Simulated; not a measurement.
**SnS2 (Berndtite-2T): convergence and level of theory in optics**

Aim: to see which settings the spectrum of SnS2 (Berndtite-2T) depends on, and what each costs. The cell comes from an older database entry, whose edges can differ from later determinations, mostly by under a per cent.

Main program and level: unnamed code; DFT, PBE, plane-wave PAW, default files, scalar-relativistic, independent-particle optical response without local fields.

The database entry behind the starting cell differs from later determinations by our own check (c about 0.5 % short), so it need not match the best structure at ambient conditions.

## Step 1: Starting point

The structure is trigonal, space group P-3m1 (No. 164). Conventional cell: a = 3.639 Å, b = 3.639 Å, c = 5.868 Å, α = 90.00°, β = 90.00°, γ = 120.00°. Nearest to Sn lie 6 S at 2.56 Å. S has 3 Sn at 2.56 Å nearest. Farther neighbours and most contacts between anions are not listed.

Structure file:

```cif
data_structure
_symmetry_space_group_name_H-M 'P-3m1'
_symmetry_Int_Tables_number 164
_cell_length_a 3.6390
_cell_length_b 3.6390
_cell_length_c 5.8680
_cell_angle_alpha 90.000
_cell_angle_beta 90.000
_cell_angle_gamma 120.000
_cell_volume 67.30
loop_
_atom_site_label
_atom_site_type_symbol
_atom_site_symmetry_multiplicity
_atom_site_Wyckoff_symbol
_atom_site_fract_x
_atom_site_fract_y
_atom_site_fract_z
_atom_site_occupancy
Sn1 Sn 1 a 0.00000 0.00000 0.00000 1
S1 S 2 d 0.66667 0.33333 0.75000 1
```

## Step 2: Spectrum

The spectrum is a sum over vertical transitions between filled and empty bands at the fixed density, so many empty bands are needed.

The input, input.yaml:

```yaml
crystal:
  lattice:
    - [3.639, 0.0, 0.0]
    - [-1.8195, 3.1514664444, 0.0]
    - [0.0, 0.0, 5.868]
  atoms:
    - { symbol: Sn, position: [0.0, 0.0, 0.0] }
    - { symbol: S, position: [0.6666666667, 0.3333333333, 0.75] }
    - { symbol: S, position: [0.3333333333, 0.6666666667, 0.25] }
kpoints:
  mp_grid: { grid: [7, 7, 4] }
scf:
  occupations: { method: fixed }
hamiltonian:
  xc: pbe
  pseudopotentials: { kind: paw }
output:
  optics:
    e_range: [0, 22]
    de: 0.05
    sigma: 0.1
    nscf_kmesh: { grid: [12, 12, 6] }
    bands: { spectra_wanted_up_to: 22 }
```

Started as:

```sh
> dft run input.yaml --threads 4 --pin off --max-ram 8192MiB --backend cpu --events-out ev --progress --plain --runs-dir out
```

Numbers of over 12 decimals in the logs are rounded to 6 here.

The log of the run:

```text
[...]
Crystal: 3 atoms, lattice volume = 67.295 Å³
Basis set: ecut = 420 eV, 1315 PW (Γ)
Bands: 17, of which v1, the nominal top of the filled ones, is band 13 counted from 1 (12 counted from 0)
[...]
Space group: P-3m1 (ITA 164), of the structure as read, at distance tolerance 4.1e-5 Å
k-points: 28 of 196
[...]
preconditioner: auto → Resta (q_TF=auto, 2.328 Å⁻¹)  ε∞=3.0  [insulator: Δε(μ)=1.456 eV  Ē_g=16.139 eV  n_scr=22 (ndim 8)  ℏωp=23.1 eV  f_vac=0.022  ε∞_Penn≈3.0]
[...]
SCF 1 converged in 9 iterations: F = -7829.397729 eV  dr2 = 2.50e-12
[...]
SCF converged after 9 iterations
Free energy (F): -7829.397729 eV
[...]
Fermi energy:    6.652985 eV
[...]
(head of the table of spectra)
# eps_inf(xx yy zz) = 8.974359 8.974359 8.396593
# eps_inf_bands = all
# eps_inf_summed_bands(xx yy zz) = 8.935679 8.935679 8.358335
# eps_inf_completed(xx yy zz) = 8.974359 8.974359 8.396593
# k_sum = mesh_cells
# eps2_relative_error = 0.0013
# eps_inf_relative_error = 0.0037
# f_sum_n_eff(xx yy zz) = 20.270650 20.270650 20.349920 of n_electrons = 26.000000
# f_sum_n_eff_momentum_only(xx yy zz) = 18.946418 18.946418 18.919206
# n_bands = 51
# n_bands_set_by = photon_energy
# valid_up_to_ev = 31.579539
# evaluated_top_ev = 56.450000
# all_electron_strengths = true
# band_completion = completed
# lanczos_steps = 7
# wanted_up_to_ev = 22.000000
# change_inside_cells = 0.0005 (estimated)
```

Wall time 19 s (4 threads of Intel Xeon Platinum 8488C (Sapphire Rapids), shared host); peak memory 1.2 GiB; 74 s of CPU time.

Read-outs, printed or worked out from the files:

- electronic dielectric constant ε∞, mean over x, y and z (by symmetry where fewer were run): 8.782
- absorption onset, first axis (α over 10⁴ cm⁻¹, or the direct gap if that lies higher): 1.964 eV
- main peak of Im epsilon, first axis: 5.531 eV
- centre of weight of the strongest loss peak in the window: 18.21 eV
- photocurrent from vertical transitions in a film 500 nm thick on a perfect mirror (two passes), AM1.5G, no front reflection, all carriers collected: 15.07 mA/cm²
- least direct gap on the mesh: 1.964 eV
- bands summed: 51
- spectra valid up to: 31.58 eV
- program's estimate of the k-sum error in Im epsilon: 0.13 %
- electrons in the f-sum: 20.27

The Im ε has structure finer than the step of the table below, so its rows give means over 0.5 eV, whole bins alone (the curve runs from 0 to 22 eV). Peaks (eV: height): E ∥ x or y 4.35: 16.0, 5.55: 16.7, 6.35: 11.1, 8.90: 6.44; E ∥ z 2.55: 7.03, 5.60: 15.8, 6.35: 17.2.

Im ε against photon energy; means over each step:

```csv
photon energy (eV),E ∥ x or y,E ∥ z
1.5,2.3e-4,7.8e-5
2.0,0.690,2.04
2.5,2.58,6.75
3.0,4.82,5.68
3.5,5.18,3.79
4.0,13.3,3.29
4.5,14.1,4.32
5.0,14.2,7.24
5.5,15.6,13.8
6.0,10.5,14.5
6.5,9.56,15.2
7.0,6.21,9.94
7.5,4.78,5.56
8.0,3.20,3.52
8.5,4.33,4.15
9.0,5.36,5.07
9.5,3.51,4.12
10.0,2.80,3.50
10.5,2.13,2.61
11.0,1.89,1.79
11.5,1.66,1.55
12.0,1.28,1.38
12.5,1.08,1.41
13.0,1.06,1.12
13.5,1.02,0.920
14.0,0.846,0.672
14.5,0.642,0.570
15.0,0.528,0.444
15.5,0.420,0.384
16.0,0.374,0.406
16.5,0.349,0.386
17.0,0.313,0.361
17.5,0.297,0.311
18.0,0.252,0.295
18.5,0.205,0.252
19.0,0.197,0.229
19.5,0.180,0.210
20.0,0.150,0.168
20.5,0.131,0.126
21.0,0.119,0.102
21.5,0.100,0.103
```

## Step 3: Sum at the mesh points, 10×10×6

Without k·p interpolation the sum runs over the mesh points alone, as most programs do it; it is cheaper and noisier.

Edit input.yaml of step 2 so:

```diff
@@ -21,3 +21,4 @@
     sigma: 0.1
-    nscf_kmesh: { grid: [12, 12, 6] }
+    nscf_kmesh: { grid: [10, 10, 6] }
+    kdotp_interpolation: "off"
     bands: { spectra_wanted_up_to: 22 }
```

The log of the run:

```text
[...]
Crystal: 3 atoms, lattice volume = 67.295 Å³
Basis set: ecut = 420 eV, 1315 PW (Γ)
Bands: 17, of which v1, the nominal top of the filled ones, is band 13 counted from 1 (12 counted from 0)
[...]
k-points: 28 of 196
[...]
SCF 1 converged in 9 iterations: F = -7829.397729 eV  dr2 = 2.50e-12
[...]
SCF converged after 9 iterations
Free energy (F): -7829.397729 eV
[...]
Fermi energy:    6.652985 eV
[...]
(head of the table of spectra)
# eps_inf(xx yy zz) = 9.008944 9.008944 8.414185
# eps_inf_bands = all
# eps_inf_summed_bands(xx yy zz) = 8.967362 8.967362 8.372641
# eps_inf_completed(xx yy zz) = 9.008944 9.008944 8.414185
# k_sum = mesh_points (output.optics.kdotp_interpolation: off)
# eps_inf_relative_error = 0.0066
# f_sum_n_eff(xx yy zz) = 19.914812 19.914812 19.943045 of n_electrons = 26.000000
# f_sum_n_eff_momentum_only(xx yy zz) = 18.866212 18.866212 18.831153
# n_bands = 49
# n_bands_set_by = photon_energy
# valid_up_to_ev = 30.326863
# evaluated_top_ev = 53.800000
# all_electron_strengths = true
# band_completion = completed
# lanczos_steps = 7
# wanted_up_to_ev = 22.000000
```

Wall time 4.4 s (4 threads); peak memory 0.59 GiB.

Numbers from this step:

```
electronic dielectric constant ε∞, mean over x, y and z (by symmetry where fewer were run) : 8.811
centre of weight of the strongest loss peak in the window                                  : 18.22 eV
bands summed                                                                               : 49
spectra valid up to                                                                        : 30.33 eV
electrons in the f-sum                                                                     : 19.91
```

The sum runs over mesh points 0.20 Å⁻¹ apart with no interpolation, so peaks are partly noise of the mesh and static values carry its error.

The Im ε, E ∥ x or y has structure finer than the step of the table below, so its rows give means over 0.5 eV, whole bins alone (the curve runs from 0 to 22 eV). Peaks (eV: height): base run 4.35: 16.0, 5.55: 16.7, 6.35: 11.1, 8.90: 6.44; sum at the mesh points, 10×10×6 3.05: 6.57, 4.10: 17.1, 4.90: 20.5, 5.80: 17.8, 6.40: 13.0, 8.85: 7.65.

The runs together, line E ∥ x or y. Im ε, E ∥ x or y against photon energy; means over each step:

```csv
photon energy (eV),base run,"sum at the mesh points, 10×10×6"
1.5,2.3e-4,3.3e-4
2.0,0.690,0.730
2.5,2.58,3.00
3.0,4.82,4.61
3.5,5.18,5.06
4.0,13.3,14.7
4.5,14.1,11.7
5.0,14.2,15.3
5.5,15.6,14.8
6.0,10.5,11.6
6.5,9.56,9.61
7.0,6.21,5.90
7.5,4.78,4.57
8.0,3.20,3.64
8.5,4.33,3.97
9.0,5.36,5.32
9.5,3.51,3.73
10.0,2.80,2.70
10.5,2.13,2.08
11.0,1.89,1.92
11.5,1.66,1.76
12.0,1.28,1.16
12.5,1.08,1.14
13.0,1.06,1.06
13.5,1.02,0.995
14.0,0.846,0.857
14.5,0.642,0.668
15.0,0.528,0.497
15.5,0.420,0.413
16.0,0.374,0.391
16.5,0.349,0.348
17.0,0.313,0.328
17.5,0.297,0.284
18.0,0.252,0.239
18.5,0.205,0.217
19.0,0.197,0.198
19.5,0.180,0.170
20.0,0.150,0.170
20.5,0.131,0.120
21.0,0.119,0.109
21.5,0.100,0.111
```

ε∞ goes from 8.78 to 8.81, the least direct gap stays at 1.96 eV and the centre of weight of the strongest loss peak stays at 18.2 eV, in 23 % of the base run's time.

## Step 4: Norm-conserving files

Norm-conserving potentials need a higher cutoff and treat the core region otherwise than PAW, so they check the potentials.

This step: DFT, PBE, plane waves, norm-conserving files, scalar-relativistic, independent-particle optical response without local fields.

input.yaml, the sections that differ from step 3:

```yaml
hamiltonian:
  xc: pbe
  pseudopotentials: { kind: nc }
output:
  optics:
    e_range: [0, 22]
    de: 0.05
    sigma: 0.1
    nscf_kmesh: { grid: [12, 12, 6] }
    bands: { spectra_wanted_up_to: 22 }
# crystal, kpoints, scf: as in step 3
```

The log of the run:

```text
[...]
Crystal: 3 atoms, lattice volume = 67.295 Å³
Basis set: ecut = 979.609905 eV, 4685 PW (Γ)
Bands: 17, of which v1, the nominal top of the filled ones, is band 13 counted from 1 (12 counted from 0)
[...]
k-points: 28 of 196
[...]
SCF 1 converged in 9 iterations: F = -2807.863992 eV  dr2 = 3.42e-8
[...]
SCF converged after 9 iterations
Free energy (F): -2807.863992 eV
[...]
Fermi energy:    6.743461 eV
[...]
(head of the table of spectra)
# eps_inf(xx yy zz) = 8.981472 8.981472 8.401838
# eps_inf_bands = all
# eps_inf_summed_bands(xx yy zz) = 8.939879 8.939879 8.360659
# eps_inf_completed(xx yy zz) = 8.981472 8.981472 8.401838
# k_sum = mesh_cells
# eps2_relative_error = 0.0013
# eps_inf_relative_error = 0.0037
# f_sum_n_eff(xx yy zz) = 20.290219 20.290219 20.366468 of n_electrons = 26.000000
# f_sum_n_eff_momentum_only(xx yy zz) = 24.942607 24.942607 25.058460
# n_bands = 51
# n_bands_set_by = photon_energy
# valid_up_to_ev = 31.606854
# evaluated_top_ev = 56.500000
# band_completion = completed
# lanczos_steps = 11
# wanted_up_to_ev = 22.000000
# change_inside_cells = 0.0005 (estimated)
```

Run time: 34 s. Hardware: 4 threads; peak memory 1.8 GiB.

Read-outs, printed or worked out from the files:

```
electronic dielectric constant ε∞, mean over x, y and z (by symmetry where fewer were run)                                                          : 8.788
absorption onset, first axis (α over 10⁴ cm⁻¹, or the direct gap if that lies higher)                                                               : 1.965 eV
main peak of Im epsilon, first axis                                                                                                                 : 5.538 eV
centre of weight of the strongest loss peak in the window                                                                                           : 18.26 eV
photocurrent from vertical transitions in a film 500 nm thick on a perfect mirror (two passes), AM1.5G, no front reflection, all carriers collected : 15.04 mA/cm²
least direct gap on the mesh                                                                                                                        : 1.965 eV
bands summed                                                                                                                                        : 51
spectra valid up to                                                                                                                                 : 31.61 eV
electrons in the f-sum                                                                                                                              : 20.29
```

The Im ε, E ∥ x or y has structure finer than the step of the table below, so its rows give means over 1 eV, whole bins alone (the curve runs from 0 to 22 eV). Peaks (eV: height): base run 4.3: 16.0, 5.5: 16.7, 6.3: 11.1, 8.9: 6.44; norm-conserving files 4.3: 16.0, 5.5: 16.7, 6.3: 11.1, 8.9: 6.48.

The runs together, line E ∥ x or y. The Im ε, E ∥ x or y by photon energy; means over each step:

| photon energy (eV) | base run | norm-conserving files |
| --- | --- | --- |
| 1 | 0 | 0 |
| 2 | 0.835 | 0.831 |
| 3 | 4.30 | 4.30 |
| 4 | 12.0 | 12.0 |
| 5 | 14.1 | 14.1 |
| 6 | 11.8 | 11.9 |
| 7 | 6.55 | 6.58 |
| 8 | 3.61 | 3.62 |
| 9 | 4.80 | 4.82 |
| 10 | 2.82 | 2.84 |
| 11 | 1.88 | 1.90 |
| 12 | 1.30 | 1.32 |
| 13 | 1.05 | 1.07 |
| 14 | 0.844 | 0.862 |
| 15 | 0.529 | 0.541 |
| 16 | 0.375 | 0.384 |
| 17 | 0.318 | 0.327 |
| 18 | 0.252 | 0.261 |
| 19 | 0.196 | 0.203 |
| 20 | 0.152 | 0.157 |
| 21 | 0.117 | 0.121 |

ε∞ hardly moves (8.782 to 8.788), the least direct gap hardly moves (1.964 to 1.965 eV), the onset hardly moves (1.964 to 1.965 eV) and the main peak hardly moves (5.531 to 5.538 eV), at 1.8 times the base run's time.

## Step 5: Runs side by side

Times are for 4 threads of Intel Xeon Platinum 8488C (Sapphire Rapids), shared host. The runs compared:

| no. | run | electronic dielectric constant ε∞, mean over x, y and z (by symmetry where fewer were run) | centre of weight of the strongest loss peak in the window (eV) | least direct gap on the mesh (eV) | time | memory (GiB) |
| --- | --- | --- | --- | --- | --- | --- |
| 1 | spectrum | 8.782 | 18.21 | 1.964 | 19 s | 1.2 |
| 2 | sum at the mesh points, 10×10×6 (k not converged) | 8.811 | 18.22 | 1.964 | 4.4 s | 0.59 |
| 3 | norm-conserving files | 8.788 | 18.26 | 1.965 | 34 s | 1.8 |

## Step 6: Summary of results

```json
{
  "electronic dielectric constant ε∞, mean over x, y and z (by symmetry where fewer were run) (independent particles)": "8.78",
  "absorption onset, first axis (α over 10⁴ cm⁻¹, or the direct gap if that lies higher)": "1.96 eV",
  "main peak of Im epsilon, first axis": "5.53 eV",
  "centre of weight of the strongest loss peak in the window, first axis": "18.2 eV",
  "photocurrent from vertical transitions in a film 500 nm thick on a perfect mirror (two passes), AM1.5G, no front reflection, all carriers collected": "15.1 mA/cm²"
}
```

In words: ε∞ changes by under 1 % in “sum at the mesh points, 10×10×6” and “norm-conserving files”. Lines 0.1 eV wide carry a tail of absorption under the direct gap, past the threshold already at 1.92 eV. Excitons and phonon-assisted transitions are missing, and so are local fields; PBE gaps are as a rule too small, which pulls the onset down and ε∞ up. In the base run ε includes the program's bounded estimate of what the bands above those summed add. Spin-orbit coupling is left out although heavy atoms are present.

[Logs are printed without paths, hosts, clocks, repeated set-up lines and the standing remarks that a program may print on its own settings, such as how far it seeks lower states.]

[Hosts, paths, dates, database ids (printed as entryN), source tags and the programs' standing remarks are cut or masked in the printed files.]
